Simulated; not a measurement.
# O_i (8-fold void) (−1) in a 72-atom cell of SiO2 (P3_221), part 2 of 2

Wanted: the geometry of O_i (8-fold void) at charge −1 in SiO2 (P3_221), and the states that it brings. We take a cell of 72 host atoms with 1 O put in.

Plane-wave PAW DFT, PBEsol, HSE06 and PBE0; relaxation and single points of a defect supercell at fixed charge in a uniform background.

So far. Step 4 (Single point on the relaxed structure): Under HSE06 at the zone centre alone, the highest filled state is spin up, spread over 3 of 73 atoms, and the lowest empty one, 4.13 eV above it, is spin down, spread over 2 of 73 atoms.

### Step 4. Single point on the relaxed structure (continued)

Electrostatic potential energy in the ac plane at fractional y = 0.174, through the centre, with atoms of Si and O within 0.45 Å of it. With pseudopotentials it is smooth inside the atoms' cores, unlike the true potential.

Ten even steps from '_' (-30 eV) to '@' (10 eV), each cell a mean:
```
@@@@@@%%**==--++%%@@@@@@@@@@@@@@@@@@%%**++++##%%@@@@@@@@
@@@@@@@@%%--__::##@@@@@@@@@@@@@@@@@@%%--__..**@@@@@@@@@@
@@@@@@@@%%--__..##@@@@@@@@@@@@@@@@@@%%--____**@@@@@@@@@@
@@@@@@@@@@%%**##%%@@@@@@@@@@@@@@@@@@@@%%****%%@@@@@@@@@@
@@@@@@@@@@@@@@@@@@@@@@@@@@@@@@@@@@@@@@@@@@@@@@@@@@@@@@@@
%%%%@@@@@@@@@@@@@@@@%%%%####%%%%@@@@@@@@@@@@@@@@%%%%####
++##%%@@@@@@@@@@@@@@%%**==--==##%%@@@@@@@@@@@@@@%%**==--
..++##%%@@@@@@@@@@@@%%++____..++##%%@@@@@@@@@@@@%%++____
::++::..--%%@@@@@@@@%%**::..--++::..==%%@@@@@@@@%%++::__
##**____..##%%%%@@@@%%%%****##++____..##%%%%@@@@%%%%****
@@%%**==++******%%%%@@@@@@%%@@%%**==++******%%@@@@@@@@%%
@@@@@@%%##==--==##%%@@@@@@@@@@@@@@%%##==::==##%%@@@@@@@@
@@@@@@%%##++--==##%%@@@@@@@@@@@@@@%%##++--++##@@@@@@@@@@
@@@@@@@@%%++..__++@@@@@@@@@@@@@@@@@@%%==__::##@@@@@@@@@@
@@@@@@@@@@**..__++@@@@@@@@@@@@@@@@@@%%--____**@@@@@@@@@@
@@@@@@@@@@@@####%%@@@@@@@@@@@@@@@@@@@@##++**%%@@@@@@@@@@
@@@@@@@@@@@@@@@@@@@@@@@@@@@@@@@@@@@@@@@@@@@@@@@@@@@@@@%%
##%%@@@@@@@@@@@@@@@@@@%%####%%%%@@@@@@@@@@@@@@@@%%####**
==##@@@@@@@@@@@@@@@@%%**==--++##%%@@@@@@@@@@@@%%##==....
..**##%%@@@@@@@@@@@@%%++..__::**%%@@@@@@@@@@%%##**..____
::--____==@@@@@@@@@@%%**::..--****++##@@@@@@@@%%##--____
##--____..##%%%%@@@@%%%%##**####--::++%%%%%%@@@@%%##**++
@@##==--++++==**%%@@@@@@@@%%@@@@##**########%%@@@@@@%%%%
@@@@@@%%++::..==##@@@@@@@@@@@@@@@@@@%%**++++##%%@@@@@@@@
```
Columns run along a (9.9 Å; values clipped at the 3rd and 97th percentile), rows up along c (10.9 Å). Atoms in or near the plane, at fractional coordinates: Si at (0.98, 0.17), O at (0.11, 0.10), O at (0.22, 0.40), O at (0.13, 0.60), O at (0.21, 0.90), O at (0.71, 0.40), O at (0.63, 0.60), O at (0.71, 0.90).

### Step 5. Single point on the relaxed structure

The energy is taken again at one point at (¼, ¼, ¼), on the same structure.

The sampling is now one point at (¼, ¼, ¼).

Input file qm1_M1.hybq/input.yaml:

```yaml
crystal:
  checkpoint: "../qm1_M1.hrelax.run"
  host: checkpoint
total_charge: -1
basis:
  ecutwfc: 420
  xc_grid: 2
hamiltonian:
  xc: hse06
  pseudopotentials: { kind: paw, paw: { folder: soft_1 } }
kpoints:
  mp_grid: { grid: [1, 1, 1], shift: [0.25, 0.25, 0.25] }
magnetization:
  spin_polarized: true
  initial_magnetization: 1
  spin_locking: { lock_magnetization: hard }
scf:
  occupations: { method: fermi_dirac, width: 0.01 }
  max_iter: 80
output:
  forces: true
  charged_corrections:
    epsilon: [2.49, 2.49, 2.52]
    static_epsilon: [4.63, 4.63, 4.85]
    defect_position: [1.0, 0.17373, 0.416667]
  eigenvalues: true
checkpoint:
  read: "../qm1_M1.hrelax.run"
  write: "../qm1_M1.hybq.run"
  compress: false
  write_wavefunctions: false
  write_every: 100000
```

Command:

```bash
dft run input.yaml --threads 8 --pin off --max-ram 18841MiB --backend cpu --events-out ev --progress --plain --runs-dir out
```

Elapsed: 4.5 min, on 8 threads of Arm Neoverse V2, shared host; peak memory 4.3 GiB; 34 min of CPU time.

Under HSE06 at one point at (¼, ¼, ¼) the largest force component on this structure is 0.02 eV/Å. Filled and empty levels lie 4.13 eV apart.

The largest moments in the atoms' spheres: O73 0.46, O45 0.39, O42 0.01, O7 0.01, Si39 0.00, Si1 0.00 μB.

### Step 6. Single point, PBE0

PBE0 on the same structure is run to see how far the result rests on the functional; the sampling changes too, to the zone centre alone, so differences hold both changes.

The sampling is now the zone centre alone.

qm1_M1.hyb2/input.yaml, as its differences from qm1_M1.hybq/input.yaml of step 5:

```diff
@@ -8,6 +8,6 @@
 hamiltonian:
-  xc: hse06
+  xc: pbe0
   pseudopotentials: { kind: paw, paw: { folder: soft_1 } }
 kpoints:
-  mp_grid: { grid: [1, 1, 1], shift: [0.25, 0.25, 0.25] }
+  mp_grid: { grid: [1, 1, 1] }
 magnetization:
@@ -28,3 +28,3 @@
   read: "../qm1_M1.hrelax.run"
-  write: "../qm1_M1.hybq.run"
+  write: "../qm1_M1.hyb2.run"
   compress: false
```

Wall time 98 s (8 threads); peak memory 2.6 GiB; 12 min of CPU time.

Under PBE0 at the zone centre alone the largest force component on this structure is 0.01 eV/Å. Filled and empty levels lie 4.93 eV apart, against 4.13 eV under HSE06 at the same k-points.

The largest moments in the atoms' spheres: O73 0.46, O45 0.39, O42 0.01, O7 0.01, Si39 0.00, Si1 0.00 μB.

### Step 7. Outcome

| Item | Value |
| --- | --- |
| charge | −1 |
| total moment | 1.00 μB, locked in the input |
| energy gained in the first finished relaxation of this state as set up | 5.90 eV, from the start as set up |
| largest displacement from the places given at the start (HSE06) | 1.65 Å, counted against the far atoms |
| neighbours of O73 (HSE06) | Si 1.70, Si 1.83, O 1.98, O 2.43, O 2.53, O 2.54 Å |
| highest filled state at the first k-point | spin up, spread over 3 of 73 atoms |
| lowest empty state at the first k-point | 4.13 eV above it, spin down, spread over 2 of 73 atoms |
| largest moment in an atom's sphere | 0.46 μB on O73, 1.6 Å from the centre |
| largest contact hyperfine coupling | 54 MHz (29Si, Si1) |
| largest moment in an atom's sphere | 0.46 μB on O73, 1.6 Å from the centre |
| largest moment in an atom's sphere | 0.46 μB on O73, 1.6 Å from the centre |

At charge −1 the cell relaxes by 5.90 eV from its start (a figure that depends in part on that start) in its first finished relaxation; after the last one (HSE06) atoms stand up to 1.65 Å from the places given at the start; at the first k-point the highest filled state is spread over 3 of 73 atoms and the lowest empty one lies 4.13 eV above it. The energy fell by 5.900 eV from the randomly displaced start; against the sites as typed, O73 ends farthest off, by 1.64 Å, once the mean shift is taken out. O73 ends 1.64 Å from where it was put, so the defect's name tells the start alone. Under HSE06, first to last step the energy falls by 0.197 eV; the largest move, 0.07 Å, is that of O7. Limits: sampling at the zone centre alone can move energies of charged and open-shell states by tenths of an eV or more in cells of this size; the structures are those of HSE06.

[Logs are printed without paths, hosts, clocks, repeated set-up lines and the standing remarks that a program may print on its own settings, such as how far it seeks lower states.]

[Hosts, paths, dates, database ids (printed as entryN), source tags and the programs' standing remarks are cut or masked in the printed files.]

[A defect's name tells the site on which it was built; relaxed atoms can leave that site.]

[For some hosts the program warned that the k-mesh of the response run may be too coarse for force constants and the static dielectric constant; such warnings are not shown here.]
